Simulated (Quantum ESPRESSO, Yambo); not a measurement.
A series of runs on Mg2Si (Fm-3m).

```xyz
3
Lattice="0.0000 3.1750 3.1750 3.1750 0.0000 3.1750 3.1750 3.1750 0.0000" Properties=species:S:1:pos:R:3 pbc="T T T"
Mg    1.5875    1.5875    1.5875
Mg    4.7625    4.7625    4.7625
Si    0.0000    0.0000    0.0000
```

The cell and positions come from the Crystallography Open Database and are kept as given unless a step says otherwise.

G0W0 on PBE (4×4×4 mesh, Godby-Needs plasmon pole) with the bands raised and the other setting held. Program: Yambo 5.3.0.

| run | 1000 / bands | G0W0 gap (eV) |
| --- | --- | --- |
| 423 bands, screening to 163.3 eV | 2.364 | 0.675 |
| 203 bands, screening to 163.3 eV | 4.926 | 0.658 |
| 116 bands, screening to 163.3 eV | 8.621 | 0.621 |
| 63 bands, screening to 163.3 eV | 15.87 | 0.544 |
| 35 bands, screening to 163.3 eV | 28.57 | 0.464 |

**Question.** Fit the values against 1000 / bands by a straight line and predict the withheld run, 306 bands, screening to 163.3 eV (1000 / bands = 3.268). How good is the prediction?

Least squares: the means are x = 12.07 and y = 0.592 eV; Σ(x − x̄)(y − ȳ) = -3.674 and Σ(x − x̄)² = 443.9, so the slope is -0.008276.

G0W0: 0.692 −0.00828 x eV, with an r.m.s. residual of 0.009 eV. It predicts 0.665 eV; the run gave 0.669 eV, a miss of +0.004 eV, 2 % of the range of the series. The prediction is good.

An intercept here is a limit in this one setting alone. Bands and cutoff are coupled, so one setting never gives the basis limit.

Limits: not at the basis limit; coarse k mesh.

Wall times in the study that this comes from, which may hold more runs than are used here (PBE, Mg2Si, 3 atoms, cutoff 76 Ry), all on 4 MPI ranks of Arm Neoverse V1, shared host:

| program | run | k-mesh | bands | wall time |
| --- | --- | --- | --- | --- |
| Quantum ESPRESSO's pw.x | SCF | 6×6×6 | – | 6.9 s |
| Quantum ESPRESSO's pw.x | states at fixed density | 4×4×4 | 423 | 65 s |

Each time is that of one step. Some steps read the files of earlier runs, which need not all be listed here.

[Paths, hosts, dates, memory and timing lines, banners, echoed tables and standing remarks are left out of the program output.]

[Logs are printed without paths, hosts, clocks, repeated set-up lines and the standing remarks that a program may print on its own settings, such as how far it seeks lower states.]

[Runs of the session that timed out or met a known fault of the program may be left out.]

[Hosts, paths, dates, database ids (printed as entryN), source tags and the programs' standing remarks are cut or masked in the printed files.]

[This study's Quantum ESPRESSO runs used version 7.5.]
